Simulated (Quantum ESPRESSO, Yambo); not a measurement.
CsH (Fm-3m), treated twice.

The database entry behind the starting cell differs from later determinations by our own check (0.1 to 0.3 % short, probably kX units), so it need not match the best structure at ambient conditions.

```xyz
2
Lattice="0.0000 3.1880 3.1880 3.1880 0.0000 3.1880 3.1880 3.1880 0.0000" Properties=species:S:1:pos:R:3 pbc="T T T"
Cs    0.0000    0.0000    0.0000
H     3.1880    3.1880    3.1880
```

The cell and positions come from the Crystallography Open Database and are kept as given unless a step says otherwise. Spin-orbit coupling is left out unless a run names it.

The first (Yambo, G0W0 on PBEsol, norm-conserving files, 4×4×4 mesh, 49 bands, screening to 81.6 eV, Godby-Needs plasmon pole) moved the gap on the mesh from 2.15 eV to 4.15 eV.

Question: What gap does the second give (Yambo, evGW0 on PBEsol, norm-conserving files, 4×4×4 mesh, 49 bands, screening to 81.6 eV, Godby-Needs plasmon pole, carried to self-consistency)?

4.37 eV, that is +0.22 eV from the first. Updating the levels in G widens the gap a little.

The many-body steps are scalar-relativistic: spin-orbit coupling is not in them.

Wall times in the study that this comes from, which may hold more runs than are used here (PBEsol, CsH, 2 atoms, cutoff 64 Ry), all on 4 MPI ranks of Arm Neoverse V1, shared host:

| program | run | k-mesh | bands | wall time |
| --- | --- | --- | --- | --- |
| Quantum ESPRESSO's pw.x | SCF | 6×6×6 | – | 4.7 s |
| Quantum ESPRESSO's pw.x | states at fixed density | 4×4×4 | 49 | 5.2 s |

Each time is that of one step. Some steps read the files of earlier runs, which need not all be listed here.

[Paths, hosts, dates, memory and timing lines, banners, echoed tables and standing remarks are left out of the program output.]

[Logs are printed without paths, hosts, clocks, repeated set-up lines and the standing remarks that a program may print on its own settings, such as how far it seeks lower states.]

[Runs of the session that timed out or met a known fault of the program may be left out.]

[Hosts, paths, dates, database ids (printed as entryN), source tags and the programs' standing remarks are cut or masked in the printed files.]

[This study's Quantum ESPRESSO runs used version 7.5.]
